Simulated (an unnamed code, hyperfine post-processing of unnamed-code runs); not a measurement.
# A contact shift by hand: 31P in LiCoPO4

A spin-polarised calculation (DFT, PBEsol+U, plane-wave PAW, default files (PAW set soft_2), collinear spin, scalar-relativistic; the unnamed code) with all Co moments parallel (S = 1.5 each) puts a spin density ρ↑ − ρ↓ of 0.2116 e/Å³, counted along the moments, at one P nucleus (4 Co through links of 117 to 123° (4)). Take g = 2, spin-only moments and Θ = 0 K (a pure Curie law); γ/2π of 31P is 17.2515 MHz/T.

**Task.** Find the contact field, the hyperfine constant and the contact shift at 340 K and 270 K, supposing that the crystal is a paramagnet with these local moments at both.

1. A spin density ρ_s carries a moment density μB ρ_s, and the contact field is B_c = (2μ₀/3) μB ρ_s. For 1 e/Å³ that is 7.769 T, so B_c = 1.644 T.

2. With H = A S·I summed over the ions, A = γB_c/(2πS) = 17.2515 × 1.644 / 1.5 = 18.9 MHz.

3. In a field B0 the paramagnet reaches only a fraction of saturation, M/M_sat = g μB (S + 1) B0 / [3 k_B (T − Θ)]. At 340 K this is 3.2927e-03 per tesla, or 3.85 % at 11.7 T.

4. The shift is that fraction of B_c over B0, so B0 drops out: δ = 1.644 × 3.2927e-03 × 10⁶ = 5410 ppm at 340 K.

5. At 270 K it scales by (340 − Θ)/(270 − Θ) = 1.259, to 6820 ppm.

6. The sign says that the spin at the nucleus is parallel to the Co moments, as where half-filled orbitals delocalise onto the site. Over this level and the 2 others of the session's ladder with the same moment and an open gap (any hybrids aside), the field runs from 1.45 to 1.64 T. Orbital and pseudocontact parts are not included.

The run (unnamed code, SCF and fields at the nuclei, PBEsol+U, spin-polarised, LiCoPO4, 28 atoms, k-mesh 3×4×5, cutoff 420 eV) took 42 s on 8 threads of Intel Xeon Platinum 8488C (Sapphire Rapids), shared host.

[Hosts, paths, dates, database ids (printed as entryN), source tags and the programs' standing remarks are cut or masked in the printed files.]
